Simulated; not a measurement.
# Charge state 0 of V_F (site 1) in YF3 (Pnma), part 2 of 2

Wanted: the geometry of V_F (site 1) at charge 0 in YF3 (Pnma), and the states that it brings. We take a cell of 64 host atoms with 1 F taken out.

Plane-wave PAW DFT, PBEsol; relaxation and single points of a defect supercell.

So far: Starting point; Relaxing the atoms, PBEsol.

## Step 3: Single point

Level of this step: plane-wave PAW DFT, PBEsol; single point of a neutral defect supercell on the structure relaxed with PBEsol.

Defect states can disperse in a cell of this size, so the energy is taken again at a 2×2×2 shifted mesh, on the relaxed structure. This run also reports how far each state near the gap is spread, and the spin density at the nuclei.

The sampling is now a 2×2×2 shifted mesh.

q0_M1.point/input.yaml

```yaml
crystal:
  checkpoint: "../q0_M1.relax.run"
  host: checkpoint
basis:
  ecutwfc: 420
  xc_grid: 2
hamiltonian:
  xc: pbesol
kpoints:
  mp_grid: { grid: [2, 2, 2], shift: [0.5, 0.5, 0.5] }
magnetization:
  spin_polarized: true
  initial_magnetization: 1
  spin_locking: { lock_magnetization: hard }
scf:
  occupations: { method: fermi_dirac, width: 0.01 }
  max_iter: 80
output:
  forces: true
  eigenvalues: true
  charged_corrections:
    epsilon: [2.82, 2.74, 2.68]
    static_epsilon: [10.04, 9.91, 15.72]
    defect_position: [0.363448, 0.386552, 0.544726]
  eigenstates: { localisation: true }
  populations: true
  efg: {}
checkpoint:
  read: "../q0_M1.relax.run"
  write: "../q0_M1.point.run"
  compress: false
  write_wavefunctions: false
  write_every: 100000
```

Run with:

```sh
dft run input.yaml --threads 4 --pin off --max-ram 7536MiB --backend cpu --events-out ev --progress --plain --runs-dir out
```

Numbers of over 12 decimals in the logs are rounded to 6 here.

What it wrote:

```text
[...]
crystal.checkpoint: the structure is that of <dir>, a `relax` run, at its step 4: its result, under pbesol at a charge of 0 e; 63 atoms read, 0 with a starting moment; crystal.structure_sha256 for this input is
Y: output.efg is read without spin–orbit coupling, which moves field gradients at and beside such atoms by some per cent and up to a factor of two; PAW files take it under magnetization.noncollinear and magnetization.spin_orbit
[...]
Crystal: 63 atoms, lattice volume = 756.720 Å³
Basis set: ecut = 420 eV, 14795 PW (Γ), exchange–correlation on 128×128×120 points (8 copies of the dense FFT grid, shifted against one another)
Bands: 316, of which v1, the nominal top of the filled ones, is band 253 counted from 1 (252 counted from 0)
Symmetry: 1 space group operations
[...]
k-points: 4 of 8 (time reversal used)
[...]
Stability of the state it starts from, as read at its close in the collinear treatment: not read negative (Ritz values of 1 − χ₀K, real part plus size of imaginary part, from 1.1 to 1.5, by its mixing steps under no symmetry); [...]
Starting moments: Σ|m| = 1 μB on 63 of 63 sites; this step starts from the density that it was given
[...]
iter 1 solved again at ethr=3.59e-8 eV; its pass at ethr=3.10e-3 eV (dr2=1.81e-4 eV) is discarded
[...]
SCF iter   5: F=-98470.054746 eV  HF=-98470.054746 eV  |F-HF|=1.21e-9  |Δ(HF+E_count)|=   5.49e-9  Δρ=3.34e-7 (↑3.24e-7 ↓3.34e-7)  dr2=2.55e-9  dr2_m=1.23e-10  M=1.000 μB ∫|m|=1.017 μB  ethr=2.76e-12  ⟨swp⟩=3.0  Hψ=5240  notcnv=0
SCF 1 converged in 5 iterations: F = -98470.054746 eV  dr2 = 2.55e-9
[...]
SCF converged after 5 iterations
Magnetization: 1.0000 μB (253.0000 up, 252.0000 down)
Absolute magnetization: 1.0187 μB (∫|ρ↑−ρ↓|, with the PAW one-centre terms)
[...]
Per-site moments (μB) at R_I (Å): [(0.059489, 0.937812), (0.000199275, 0.941755), (0.000440259, 0.939219), [... 60 left out ...]
Free energy (F): -98470.054746 eV
[...]
Internal energy: -98470.054746 eV  (E = F + TS)
E sigma→0 (E₀):  -98470.054746 eV
Fermi energy:    11.669188 (↑ 12.064902, ↓ 8.865758) eV
[...]
--- Forces (eV/Å), atoms counted from 1 ---
  atom   1  Y      0.01162406     0.00196776     0.00387533
  atom   2  Y     -0.00451669    -0.00193477     0.00496219
  [... 2 atoms left out ...]
  atom   5  Y     -0.00442761    -0.00162917     0.00828420
  [... 5 atoms left out ...]
  atom  11  F      0.00326452     0.00069623    -0.00396005
  [... 3 atoms left out ...]
  atom  15  F     -0.00043867     0.00109092    -0.00621822
  [... 12 atoms left out ...]
  atom  28  F      0.00075947    -0.00041578    -0.00194797
  [... 2 atoms left out ...]
  atom  31  F      0.00028896    -0.00119715    -0.00282886
  [... 5 atoms left out ...]
  atom  37  Y     -0.00775529     0.00319437    -0.00810305
  [... 3 atoms left out ...]
  atom  41  F      0.00126191    -0.00328005     0.00049149
  [... 15 atoms left out ...]
  atom  57  F     -0.00063729     0.00185685    -0.00110253
  [... 4 atoms left out ...]
  atom  62  F     -0.00420259    -0.00021315     0.00348823
  [... 1 atom left out ...]
  max |Σ_I F_I| component: 1.16e-5 eV/Å
--- PAW observables at the nuclei: V_zz in 10²¹ V/m², potentials from the cell's mean, atoms counted from 1 ---
  atom   1  Y  V_zz =    +7.851749   η = 0.1524   by run symmetry: allowed
            electrostatic potential = -5714.321455 V   contact ρ = 443144.620532 e/Å³   contact ρ_s (e/Å³): all electrons +2.102030, valence +2.109577
  [... 6 lines on atoms farther from the defect left out ...]
  atom   5  Y  V_zz =    +7.701323   η = 0.4600   by run symmetry: allowed
[...]
atom  11  F  V_zz =    -5.035870   η = 0.4816   by run symmetry: allowed
[...]
atom  15  F  V_zz =    -4.938430   η = 0.5590   by run symmetry: allowed
[...]
atom  28  F  V_zz =    -5.036159   η = 0.4814   by run symmetry: allowed
[...]
atom  31  F  V_zz =    -4.934061   η = 0.5593   by run symmetry: allowed
[...]
atom  37  Y  V_zz =    +8.196339   η = 0.0575   by run symmetry: allowed
[...]
atom  41  F  V_zz =    -4.927216   η = 0.5733   by run symmetry: allowed
[...]
atom  57  F  V_zz =    -4.928317   η = 0.5729   by run symmetry: allowed
[...]
atom  62  F  V_zz =    -5.002424   η = 0.4721   by run symmetry: allowed
[...]
--- Band table (eV; the first three rows and the last of 8) ---
[...]
[... further k-points left out ...]
--- Löwdin populations: 63 sites ---
  site symbol       q [e]    m [muB]
     0      Y      9.7618     0.2977
     1      Y      9.6294     0.0030
  [... 2 atoms left out ...]
     4      Y      9.7572     0.2375
  [... 5 atoms left out ...]
    10      F      7.4199     0.0042
  [... 3 atoms left out ...]
    14      F      7.4186     0.0058
  [... 12 atoms left out ...]
    27      F      7.4198     0.0042
  [... 2 atoms left out ...]
    30      F      7.4186     0.0058
  [... 5 atoms left out ...]
    36      Y      9.7525     0.2851
  [... 3 atoms left out ...]
    40      F      7.4198     0.0034
  [... 15 atoms left out ...]
    56      F      7.4198     0.0034
  [... 4 atoms left out ...]
    61      F      7.4174     0.0035
  [... 1 atom left out ...]
  spilling = 0.002815 (of n_electrons = 505.000000)
```

It took 1.8 min on 4 threads of Arm Neoverse V2, shared host; peak memory 4.7 GiB; 7.2 min of CPU time.

The column dr2 measures how far the density is from self-consistency, as an energy; F and HF (Harris–Foulkes) agree once it is small.

Under PBEsol at a 2×2×2 shifted mesh the largest force component on this structure is 0.01 eV/Å.

States next to the filling edge at the first k-point, on the run's own zero (eigenstates.tsv). The participation number counts the atoms that a state is spread over, of 63; bands count from 0.

```csv
spin,band,energy (eV),occupation,participation,largest share on,share
down,246,5.324,1.00,31.0,F10,0.06
down,247,5.332,1.00,30.4,F53,0.07
down,248,5.342,1.00,31.6,F19,0.07
down,249,5.367,1.00,26.9,F54,0.07
down,250,5.376,1.00,22.3,F51,0.10
down,251,5.387,1.00,30.5,F17,0.06
down,252,12.302,0.00,9.0,Y1,0.19
down,253,13.416,0.00,17.6,Y1,0.15
down,254,13.466,0.00,28.2,Y3,0.07
down,255,13.505,0.00,28.9,Y6,0.08
down,256,13.531,0.00,27.4,Y38,0.08
up,247,5.330,1.00,29.5,F53,0.07
up,248,5.338,1.00,34.4,F19,0.06
up,249,5.365,1.00,27.5,F54,0.07
up,250,5.374,1.00,22.5,F51,0.10
up,251,5.385,1.00,31.0,F17,0.06
up,252,11.034,1.00,8.7,Y1,0.20
up,253,13.102,0.00,8.5,Y5,0.23
up,254,13.377,0.00,12.0,Y37,0.25
up,255,13.464,0.00,23.7,Y3,0.10
up,256,13.516,0.00,23.6,Y4,0.10
up,257,13.543,0.00,25.9,Y36,0.09
```

Under PBEsol at the first k-point of a 2×2×2 shifted mesh, the highest filled state is spin up, spread over 9 of 63 atoms, and the lowest empty one, 1.27 eV above it, is spin down, spread over 9 of 63 atoms.

Valence electrons by atom (Löwdin), nearest atoms first, with the excess over far atoms of the same element, which can also hold differences between inequivalent host sites (the log counts sites from 0):

```csv
atom,distance from the centre (Å),electrons,excess
Y1,2.31,9.762,0.133
Y37,2.31,9.752,0.124
F31,2.52,7.419,-0.010
F15,2.53,7.419,-0.010
Y5,2.56,9.757,0.129
F41,2.72,7.420,-0.009
F57,2.74,7.420,-0.009
F11,2.76,7.420,-0.009
```

The largest moments in the atoms' spheres: Y1 0.06, Y37 0.06, Y5 0.05, F15 0.01, F31 0.01, F11 0.01 μB.

Contact couplings A = (2/3) μ0 ge μB gN μN ρs / (2S h), for each element's most abundant magnetic isotope:

```csv
atom,isotope,distance from the centre (Å),contact spin density (e/Å³),A (MHz)
F15,19F,2.53,0.112,69.6
F31,19F,2.52,0.111,69.4
Y37,89Y,2.31,2.10,-68.6
Y1,89Y,2.31,2.10,-68.5
F11,19F,2.76,0.0949,59.2
F28,19F,2.77,0.0947,59.0
F62,19F,2.79,0.0838,52.2
F47,19F,2.80,0.0836,52.1
F19,19F,4.35,0.0717,44.7
F57,19F,2.74,0.0613,38.2
```

From the caveats of place-levels on the PBEsol run of this state at a 2×2×2 shifted mesh, each cut to its opening words:

- charge 0 (1 μB): flagged: stability check not made

## Step 4: Outcome

```
charge                                                                 : 0
total moment                                                           : 1.00 μB, locked in the input
energy gained in the first finished relaxation of this state as set up : 0.71 eV, from the randomly displaced start
largest displacement from the ideal sites                              : 0.05 Å
atoms nearest to the centre                                            : Y 2.31, Y 2.31, F 2.52, F 2.53, Y 2.56, F 2.72, F 2.74, F 2.76, F 2.77 Å
highest filled state at the first k-point                              : spin up, spread over 9 of 63 atoms
lowest empty state at the first k-point                                : 1.27 eV above it, spin down, spread over 9 of 63 atoms
largest contact hyperfine coupling                                     : 70 MHz (19F, F15)
```

At charge 0 the cell relaxes by 0.71 eV from its start (a figure that depends in part on that start) in its first finished relaxation; after the last one (PBEsol) atoms stand up to 0.05 Å from the ideal sites; at the first k-point the highest filled state is spread over 9 of 63 atoms and the lowest empty one lies 1.27 eV above it. place-levels (PBEsol) holds charge 0 at 1 μB, and puts (+1/0) at 5.81 eV and (0/−1) at 6.59 eV above the valence top, with a gap of 7.89 eV. The energy fell by 0.709 eV from the randomly displaced start; against the sites as typed, F15 ends farthest off, by 0.05 Å, once the mean shift is taken out. What this leaves open: the images are only 8.7 Å apart; PBEsol makes the gap too small and tends to spread out bound carriers.

[Logs are printed without paths, hosts, clocks, repeated set-up lines and the standing remarks that a program may print on its own settings, such as how far it seeks lower states.]

[Hosts, paths, dates, database ids (printed as entryN), source tags and the programs' standing remarks are cut or masked in the printed files.]

[A defect's name tells the site on which it was built; relaxed atoms can leave that site.]

[For some hosts the program warned that the k-mesh of the response run may be too coarse for force constants and the static dielectric constant; such warnings are not shown here.]
